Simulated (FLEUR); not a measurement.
# Collinear magnetic orders of MnSe with FLEUR, part 2 of 3

Wanted: the moments of MnSe and the energy of each order that was tried.

FLEUR MaX-R8.1; PBE with U = 4 eV on Mn d; all-electron FLAPW, Dirac cores, scalar-relativistic bands.

So far, largest spin moment in the muffin-tin sphere (μB): step 2 (run 1 (ferro +)) 4.70.

The database entry behind the starting cell differs from later determinations by our own check (about 0.4 % short), so it need not match the best structure at ambient conditions.

### Step 3. Start 2: antiferro q=(0,1/2,1/2) +-

Reversing part of the moments tests the sign of the couplings between them.

The cell is doubled to 4 atoms to hold this order. The mesh is halved along the doubled vector, so that both cells sample the same points. The k list default-1 (kpts.xml, not shown) is a Γ-centred 8×4×8 mesh.

File inp.xml:

```
<?xml version="1.0" encoding="UTF-8" standalone="no"?>
<fleurInput fleurInputVersion="0.39">
   <comment>
      MnSe
   </comment>
   <calculationSetup>
      <cutoffs Kmax="3.6" Gmax="10.8" GmaxXC="10.8" numbands="0"/>
      <scfLoop itmax="120" minDistance="0.0001" maxIterBroyd="15" imix="Anderson" alpha="0.05" precondParam="0.0" spinf="2.0" sdNocoIR="T"/>
      <coreElectrons ctail="T" frcor="F" kcrel="0" coretail_lmax="0"/>
      <xcFunctional name="pbe" relativisticCorrections="F"/>
      <magnetism jspins="2"/>
      <soc l_soc="F" theta="0.0" phi="0.0" spav="F"/>
      <expertModes spex="0" secvar="F"/>
      <geometryOptimization l_f="F" forcealpha="1.0" forcemix="BFGS" epsdisp="0.00001" epsforce="0.00001"/>
      <ldaU l_linMix="F" mixParam="0.05" spinf="1.0"/>
   </calculationSetup>
   <cell>
      <bzIntegration valenceElectrons="62.0" mode="hist" fermiSmearingEnergy="0.00183747">
         <kPointListSelection listName="default-1"/>
         <xi:include xmlns:xi="http://www.w3.org/2001/XInclude" href="kpts.xml"> </xi:include>
      </bzIntegration>
      <xi:include xmlns:xi="http://www.w3.org/2001/XInclude" href="sym.xml"> </xi:include>
      <bulkLattice scale="1.0">
         <bravaisMatrix>
            <row-1>    0.0000000000000000     5.1400550589120000     5.1400550589120000</row-1>
            <row-2>   10.2801101178240000     0.0000000000000000    10.2801101178240000</row-2>
            <row-3>   10.2801101178240000     5.1400550589120000     5.1400550589120000</row-3>
         </bravaisMatrix>
      </bulkLattice>
   </cell>
   <atomSpecies>
      <species name="Manganese 4.500" element="Mn" atomicNumber="25">
         <mtSphere radius="2.51" gridPoints="829" logIncrement="0.015"/>
         <atomicCutoffs lmax="10" lnonsphr="8"/>
         <electronConfig flipSpins="F">
            <coreConfig>(1s1/2) (2s1/2) (2p1/2) (2p3/2)</coreConfig>
            <valenceConfig>(3s1/2) (3p1/2) (3p3/2) (4s1/2) (3d3/2) (3d5/2)</valenceConfig>
            <stateOccupation state="(3d3/2)" spinUp="1.75" spinDown="0.25"/>
            <stateOccupation state="(3d5/2)" spinUp="3.0" spinDown="0.0"/>
         </electronConfig>
         <energyParameters s="4" p="4" d="3" f="4"/>
         <ldaU l="2" U="4.0" J="0.0" l_amf="F"/>
         <lo type="SCLO" l="0" n="3" eDeriv="0"/>
         <lo type="SCLO" l="1" n="3" eDeriv="0"/>
      </species>
      <species name="Manganese -4.500" element="Mn" atomicNumber="25">
         <mtSphere radius="2.51" gridPoints="829" logIncrement="0.015"/>
         <atomicCutoffs lmax="10" lnonsphr="8"/>
         <electronConfig flipSpins="F">
            <coreConfig>(1s1/2) (2s1/2) (2p1/2) (2p3/2)</coreConfig>
            <valenceConfig>(3s1/2) (3p1/2) (3p3/2) (4s1/2) (3d3/2) (3d5/2)</valenceConfig>
            <stateOccupation state="(3d3/2)" spinUp="0.25" spinDown="1.75"/>
            <stateOccupation state="(3d5/2)" spinUp="0.0" spinDown="3.0"/>
         </electronConfig>
         <energyParameters s="4" p="4" d="3" f="4"/>
         <ldaU l="2" U="4.0" J="0.0" l_amf="F"/>
         <lo type="SCLO" l="0" n="3" eDeriv="0"/>
         <lo type="SCLO" l="1" n="3" eDeriv="0"/>
      </species>
      <species name="Selenium (Se)" element="Se" atomicNumber="34">
         <mtSphere radius="2.51" gridPoints="829" logIncrement="0.015"/>
         <atomicCutoffs lmax="10" lnonsphr="8"/>
         <electronConfig flipSpins="F">
            <coreConfig>(1s1/2) (2s1/2) (2p1/2) (2p3/2) (3s1/2) (3p1/2) (3p3/2)</coreConfig>
            <valenceConfig>(4s1/2) (3d3/2) (3d5/2) (4p1/2) (4p3/2)</valenceConfig>
            <stateOccupation state="(4p1/2)" spinUp="0.666667" spinDown="0.666667"/>
            <stateOccupation state="(4p3/2)" spinUp="1.333333" spinDown="1.333333"/>
         </electronConfig>
         <energyParameters s="4" p="4" d="3" f="4"/>
      </species>
   </atomSpecies>
   <atomGroups>
      <atomGroup species="Manganese 4.500">
         <relPos label="                   1">.0000000000 .0000000000 .0000000000</relPos>
         <force calculate="T" relaxXYZ="TTT"/>
      </atomGroup>
      <atomGroup species="Manganese -4.500">
         <relPos label="                   2">.0000000000 1.000/2.000 .0000000000</relPos>
         <force calculate="T" relaxXYZ="TTT"/>
      </atomGroup>
      <atomGroup species="Selenium (Se)">
         <relPos label="                   3">1.000/2.000 .0000000000 1.000/2.000</relPos>
         <force calculate="T" relaxXYZ="TTT"/>
      </atomGroup>
      <atomGroup species="Selenium (Se)">
         <relPos label="                   4">1.000/2.000 1.000/2.000 1.000/2.000</relPos>
         <force calculate="T" relaxXYZ="TTT"/>
      </atomGroup>
   </atomGroups>
   <output dos="F" band="F" slice="F">
      <bandDOS minEnergy="-.5*Htr" maxEnergy="0.5*Htr" sigma="0.015" storeEVData="T"/>
      <plotting iplot="0" polar="F">
         <plot TwoD="T" vec1="  1.0  0.0  0.0" vec2="  0.0  1.0  0.0" vec3="  0.0  0.0  1.0" zero="  0.0  0.0  0.0" file="plot"/>
      </plotting>
      <moessbauerParams electricFieldGradient="F" isomerShift="F" coreHyperfine="F" valenceHyperfine="F"/>
   </output>
</fleurInput>
```

File crystal.txt:

```
MnSe
&input film=F cartesian=F /
0.00000000000  2.72000000000  2.72000000000
5.44000000000  0.00000000000  5.44000000000
5.44000000000  2.72000000000  2.72000000000
1.8897261246
1.0 1.0 1.0

4
25 0.00000000000  0.00000000000  0.00000000000 : 4.500
25 0.00000000000  0.50000000000  0.00000000000 : -4.500
34 0.50000000000  0.00000000000  0.50000000000
34 0.50000000000  0.50000000000  0.50000000000

&kpt div1=8 div2=4 div3=8 gamma=T /
```

Launch:

```
$ OMP_NUM_THREADS=1 inpgen -f crystal.txt > inpgen.log  # inp.xml is then edited as shown
$ OMP_NUM_THREADS=1 mpirun -n 4 fleur_MPI > fleur.log
```

Output:

```text
[banner, memory and clock lines left out]
Welcome to FLEUR        (www.flapw.de)
      MaX-Release 8.1          (www.max-centre.eu)

 ========== k-point set info ==========
 Selected k-point list: default-1
 k-point list type: mesh
 0 x 0 x 0
 Number of k points: 80

 ------------Calculation Setup---------------------------
 Number of PE/node        :            4
 Number of OMP-threads    :            1
 k-points in parallel     :            4
 pe's per k-point         :            1
 No of k-point loops      :           20
 Eigenvalue solver        :       lapack
 Number of basis functions:          468
 Approximate size of matrices (H+S) per k-point:         0.003 GB
 no density matrix found ... skipping LDA+U
 Reset of history
 Iteration:     1   Distance:       5.32960560 me/bohr^3
 Iteration:     2   Distance:       6.89860943 me/bohr^3
 Iteration:     3   Distance:       6.52096581 me/bohr^3
 Iteration:     4   Distance:       2.18981429 me/bohr^3
 Iteration:     5   Distance:       0.99847790 me/bohr^3
 Iteration:     6   Distance:       0.98383787 me/bohr^3
 Iteration:     7   Distance:       0.29139983 me/bohr^3
 Iteration:     8   Distance:       0.10702020 me/bohr^3
 Iteration:     9   Distance:       0.06635924 me/bohr^3
 Iteration:    10   Distance:       0.01733517 me/bohr^3
 Iteration:    11   Distance:       0.00834423 me/bohr^3
 Iteration:    12   Distance:       0.00096031 me/bohr^3
 Iteration:    13   Distance:       0.00094635 me/bohr^3
 Iteration:    14   Distance:       0.00016086 me/bohr^3
 Iteration:    15   Distance:       0.00011939 me/bohr^3
 Iteration:    16   Distance:       0.00002170 me/bohr^3

 ********************************************************************
 Run finished successfully
 Stop message:
   all done
 ********************************************************************

--- out.xml (last complete iteration) ---
<iteration numberForCurrentRun="   16" overallNumber="   16">
         [... left out ...]
         <bandgap value="1.3896171448" units="eV"/>
         <sumValenceSingleParticleEnergies value="-57.5911741624" units="Htr"/>
         <FermiEnergy value="0.2468901507" units="Htr"/>
         <valenceDensity>
            <mtCharges spin="1">
               <mtCharge atomType="1" total="9.1574683" s="1.1685392" p="3.1594160" d="4.8140801" f="0.0128383"/>
               <mtCharge atomType="2" total="4.4806375" s="1.1173928" p="3.1197973" d="0.2272923" f="0.0131628"/>
               <mtCharge atomType="3" total="7.4678755" s="0.8294817" p="1.6288349" d="5.0040304" f="0.0042370"/>
               <mtCharge atomType="4" total="7.4955473" s="0.8349466" p="1.6455726" d="5.0066501" f="0.0062369"/>
            </mtCharges>
            <mtCharges spin="2">
               <mtCharge atomType="1" total="4.4806373" s="1.1173928" p="3.1197972" d="0.2272922" f="0.0131628"/>
               <mtCharge atomType="2" total="9.1574684" s="1.1685393" p="3.1594161" d="4.8140799" f="0.0128384"/>
               <mtCharge atomType="3" total="7.4955474" s="0.8349467" p="1.6455727" d="5.0066501" f="0.0062368"/>
               <mtCharge atomType="4" total="7.4678753" s="0.8294817" p="1.6288347" d="5.0040305" f="0.0042370"/>
            </mtCharges>
            <spinDependentCharge spin="1" total="31.0000000" interstitial="2.3984714" mtSpheres="28.6015286"/>
            <spinDependentCharge spin="2" total="31.0000000" interstitial="2.3984716" mtSpheres="28.6015284"/>
            <totalCharge value="62.0000000000"/>
         </valenceDensity>
         [... left out ...]
         <magneticMomentsInMTSpheres units="muBohr">
            <globalMagMoment atomType="1" vec="0.00000   0.00000   4.67683"/>
            <localMagMoment atomType="1" vec="0.00000   0.00000   4.67683"/>
            <globalMagMoment atomType="2" vec="0.00000   0.00000  -4.67683"/>
            <localMagMoment atomType="2" vec="0.00000   0.00000  -4.67683"/>
            <globalMagMoment atomType="3" vec="0.00000   0.00000  -0.02767"/>
            <localMagMoment atomType="3" vec="0.00000   0.00000  -0.02767"/>
            <globalMagMoment atomType="4" vec="0.00000   0.00000   0.02767"/>
            <localMagMoment atomType="4" vec="0.00000   0.00000   0.02767"/>
         </magneticMomentsInMTSpheres>
         [... left out ...]
         <totalEnergy value="    -7177.7323308206" units="Htr">
            <sumOfEigenvalues value="    -4159.1548046561">
               <coreElectrons value="-4101.5636304936"/>
               <valenceElectrons value="-57.5911741624"/>
            </sumOfEigenvalues>
            <densityCoulombPotentialIntegral value="-11117.0140021580"/>
            <densityEffectivePotentialIntegral value="-11482.3115687259"/>
            <chargeDenXCDenIntegral value="-281.0059517572"/>
            <FockExchangeEnergyValence value="0.0000000000"/>
            <FockExchangeEnergyCore value="0.0000000000"/>
         [... left out ...]
            <dftUCorrection value="-0.6839172826"/>
            <tkbTimesEntropy value="0.0000000000"/>
            <freeEnergy value="-7177.7323308206"/>
            <extrapolationTo0K value="-7177.7323308206"/>
         </totalEnergy>
         [... left out ...]
         <ldaUDensityMatrixConvergence>
            <distance spin="1" distance="0.000001"/>
            <distance spin="2" distance="0.000001"/>
         </ldaUDensityMatrixConvergence>
         <densityConvergence units="me/bohr^3">
            <chargeDensity spin="1" distance="0.0000136114"/>
            <chargeDensity spin="2" distance="0.0000135631"/>
            <overallChargeDensity distance="0.0000216962"/>
            <spinDensity distance="0.0000163624"/>
         </densityConvergence>
      </iteration>
```

Run time: 2.6 min. Hardware: 4 MPI ranks of Intel Xeon Platinum 8375C at 2.90GHz (Ice Lake), shared host; peak memory 0.5 GiB; 10 min of CPU time.

Spin moment in the muffin-tin sphere by atom:

| atom | spin moment in the muffin-tin sphere (μB) |
| --- | --- |
| Mn1 | 4.68 |
| Mn2 | -4.68 |
| Se3 | -0.03 |
| Se4 | 0.03 |

Read from the output:

```yaml
free_energy: -195316.0468 eV
program_s_band_gap_on_this_mesh_in_a_metal_only_a_level_spacing: 1.390 eV
magnetization: 0 μB
final_state: antiferromagnetic
```

It lies 8.88 meV a seeded atom under the first start, and its largest moment is 4.68 μB against 4.70 μB.

### Step 4. Start 3: antiferro q=(0,0,1/2) +-

An opposed order shows whether neighbours prefer unlike signs.

The cell is doubled to 4 atoms to hold this order. The mesh is halved along the doubled vector, so that both cells sample the same points. The k list default-1 (kpts.xml, not shown) is a Γ-centred 8×8×4 mesh.

Changes to inp.xml since step 3:

```diff
@@ -25,4 +25,4 @@
             <row-1>    0.0000000000000000     5.1400550589120000     5.1400550589120000</row-1>
-            <row-2>   10.2801101178240000     0.0000000000000000    10.2801101178240000</row-2>
-            <row-3>   10.2801101178240000     5.1400550589120000     5.1400550589120000</row-3>
+            <row-2>    5.1400550589120000     0.0000000000000000     5.1400550589120000</row-2>
+            <row-3>   10.2801101178240000    10.2801101178240000     0.0000000000000000</row-3>
          </bravaisMatrix>
@@ -77,3 +77,3 @@
       <atomGroup species="Manganese -4.500">
-         <relPos label="                   2">.0000000000 1.000/2.000 .0000000000</relPos>
+         <relPos label="                   2">.0000000000 .0000000000 1.000/2.000</relPos>
          <force calculate="T" relaxXYZ="TTT"/>
@@ -81,7 +81,4 @@
       <atomGroup species="Selenium (Se)">
-         <relPos label="                   3">1.000/2.000 .0000000000 1.000/2.000</relPos>
-         <force calculate="T" relaxXYZ="TTT"/>
-      </atomGroup>
-      <atomGroup species="Selenium (Se)">
-         <relPos label="                   4">1.000/2.000 1.000/2.000 1.000/2.000</relPos>
+         <relPos label="                   3">1.000/2.000 1.000/2.000 1.000/4.000</relPos>
+         <relPos label="                   4">1.000/2.000 1.000/2.000 -1.000/4.000</relPos>
          <force calculate="T" relaxXYZ="TTT"/>
```

File crystal.txt:

```
MnSe
&input film=F cartesian=F /
0.00000000000  2.72000000000  2.72000000000
2.72000000000  0.00000000000  2.72000000000
5.44000000000  5.44000000000  0.00000000000
1.8897261246
1.0 1.0 1.0

4
25 0.00000000000  0.00000000000  0.00000000000 : 4.500
25 0.00000000000  0.00000000000  0.50000000000 : -4.500
34 0.50000000000  0.50000000000  0.25000000000
34 0.50000000000  0.50000000000  0.75000000000

&kpt div1=8 div2=8 div3=4 gamma=T /
```

Output:

```text
[banner, memory and clock lines left out]
Welcome to FLEUR        (www.flapw.de)
      MaX-Release 8.1          (www.max-centre.eu)

 ========== k-point set info ==========
 Selected k-point list: default-1
 k-point list type: mesh
 0 x 0 x 0
 Number of k points: 80

 [... set-up left out ...]
 no density matrix found ... skipping LDA+U
 Reset of history
 Iteration:     1   Distance:       5.73876628 me/bohr^3
 Iteration:     2   Distance:       6.47608570 me/bohr^3
 Iteration:     3   Distance:       6.10838978 me/bohr^3
 Iteration:     4   Distance:       2.16815044 me/bohr^3
[...]
[... left out ...]
            <freeEnergy value="-7177.7338062753"/>
            <extrapolationTo0K value="-7177.7338062753"/>
         </totalEnergy>
         [... left out ...]
         <ldaUDensityMatrixConvergence>
            <distance spin="1" distance="0.000002"/>
            <distance spin="2" distance="0.000002"/>
         </ldaUDensityMatrixConvergence>
         <densityConvergence units="me/bohr^3">
            <chargeDensity spin="1" distance="0.0000484291"/>
            <chargeDensity spin="2" distance="0.0000466373"/>
            <overallChargeDensity distance="0.0000672800"/>
            <spinDensity distance="0.0000671880"/>
         </densityConvergence>
      </iteration>
```

Elapsed: 84 s, on 4 MPI ranks; peak memory 0.48 GiB.

Spin moment in the muffin-tin sphere by atom:

| atom | spin moment in the muffin-tin sphere (μB) |
| --- | --- |
| Mn1 | 4.62 |
| Mn2 | -4.62 |
| Se3 | 0.00 |
| Se4 | 0.00 |

This step gave:

| Item | Value |
| --- | --- |
| free energy | -195316.0870 eV |
| program's band gap on this mesh (in a metal only a level spacing) | 2.275 eV |
| magnetization | 0 μB |
| final state | antiferromagnetic |

It lies 29.0 meV a seeded atom under the first start, and its largest moment is 4.62 μB against 4.70 μB.

(Continued in part 3 of 3.)

[Logs and program files are shortened in this print: banners, set-up blocks, solver, clock and traceback lines can be left out without a mark of their own.]

[Logs are printed without paths, hosts, clocks, repeated set-up lines and the standing remarks that a program may print on its own settings, such as how far it seeks lower states.]

[Hosts, paths, dates, database ids (printed as entryN), source tags and the programs' standing remarks are cut or masked in the printed files.]

[Where a cell is said to come from a database of computed structures, the database is the Materials Project.]
